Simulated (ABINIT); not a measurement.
An input for ABINIT 10.8.3 (PbI2 (P-3m1)):

```
acell 3*1.0 Angstrom
rprim 
  4.554999999978 0.000000000005 0.000000000000
  -2.277499999993 3.944745714217 0.000000000000
  0.000000000000 0.000000000000 6.977000000000
ntypat 2
znucl 82 53
natom 3
typat 1 2 2
xred 
  0.000000000000 0.000000000000 0.000000000000
  0.333333333333 0.666666666667 0.265000000000
  0.666666666667 0.333333333333 0.735000000000
pp_dirpath "pseudos"
pseudos "Pb.upf, I.upf"
ecut 31
ngkpt 3 3 2
nshiftk 1
shiftk 0 0 0
kptopt 1
chksymbreak 0
istwfk *1
occopt 1
irdwfk 1
optdriver 4
nband 281
gwcalctyp 0
ecutsigx 31
symsigma 1
nkptgw 2
kptgw 
  0.0000000000 0.0000000000 0.5000000000
  0.0000000000 0.0000000000 0.0000000000
bdgw 
  12 17
  12 17
ecuteps 5.6
irdscr 1
ppmodel 1
ppmfrq 30 eV
indata_prefix "in"
outdata_prefix "out"
tmpdata_prefix "tmp"
```

```sh
OMP_NUM_THREADS=1 mpirun -n 8 abinit run.abi > log
```

Estimate wall time and host memory on 8 MPI ranks of Intel Xeon Platinum 8259CL at 2.50GHz (Skylake/Cascade Lake), shared host.

It took 45 s; on shared hardware allow 23 s to 90 s. Peak host memory was 2.7 GiB.

[Paths, hosts, dates, memory and timing lines, banners, echoed tables and standing remarks are left out of the program output.]

[Logs are printed without paths, hosts, clocks, repeated set-up lines and the standing remarks that a program may print on its own settings, such as how far it seeks lower states.]

[Runs of the session that timed out or met a known fault of the program may be left out.]

[Hosts, paths, dates, database ids (printed as entryN), source tags and the programs' standing remarks are cut or masked in the printed files.]

[G0W0 gaps are taken among the corrected bands and points alone; a level outside them can change the order at an edge.]

[Where the unnamed code stands beside ABINIT at settings called matched, ABINIT's density can come from a denser mesh and the files from another edition; pairs whose starting gaps differed by over 0.03 eV were left out, so agreement reads better than it is.]
